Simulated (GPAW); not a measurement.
Records of electronic-structure calculations.

## GeS2 (P4_2/nmc): G0W0 with GPAW, start to end

It takes space group P4_2/nmc (No. 137, tetragonal). The conventional cell has a = 3.487 Å, b = 3.487 Å, c = 11.380 Å, α = 90.00°, β = 90.00°, γ = 90.00°. Nearest to Ge lie 4 S at 2.24 Å. Nearest to S lie 2 Ge at 2.24 Å. Farther neighbours and most contacts between anions are not listed.

```yaml
method: DFT, LDA, plane waves, PAW (and 1 further level or step)
program: GPAW 26.7.0
settings_of_one_run: cutoff 450 eV, GPAW PAW setups 1.2.1 data release, 4×4×1 k-mesh, nbands 475
cost: 3 runs, 88 s in all on 4 MPI ranks of Arm Neoverse V2, shared host (the runs of this entry)
notes: The cell and positions are those that the Materials Project relaxed with its own functionals (PBE, PBE+U or r2SCAN), kept fixed. Limits: no spin-orbit coupling. Bands and cutoff are finite, so the gap is not at the basis limit. The miss can reach some tenths of an eV and take either sign; the mesh is an error of its own. The 4×4×1 mesh is coarse for this cell, which bears on the long-range parts of exchange and screening.
lda_gap: 0.91 eV, indirect
g0w0_gap_on_the_mesh: 2.50 eV
gw_settings: 4×4×1 mesh, 216 bands, screening to 78 eV, Godby-Needs plasmon pole
known_limits: not at the basis limit; no spin-orbit coupling; coarse k mesh
```

G0W0 moves the gap on the mesh from 0.91 eV to 2.50 eV (+1.59 eV), with Z of 0.77 and 0.80 at the edges. Only 2 of the mesh's irreducible points were corrected, so a valley elsewhere could overtake.

[Paths, hosts, dates, memory and timing lines, banners, echoed tables and standing remarks are left out of the program output.]

[Logs are printed without paths, hosts, clocks, repeated set-up lines and the standing remarks that a program may print on its own settings, such as how far it seeks lower states.]

[Runs of the session that timed out or met a known fault of the program may be left out.]

[Hosts, paths, dates, database ids (printed as entryN), source tags and the programs' standing remarks are cut or masked in the printed files.]
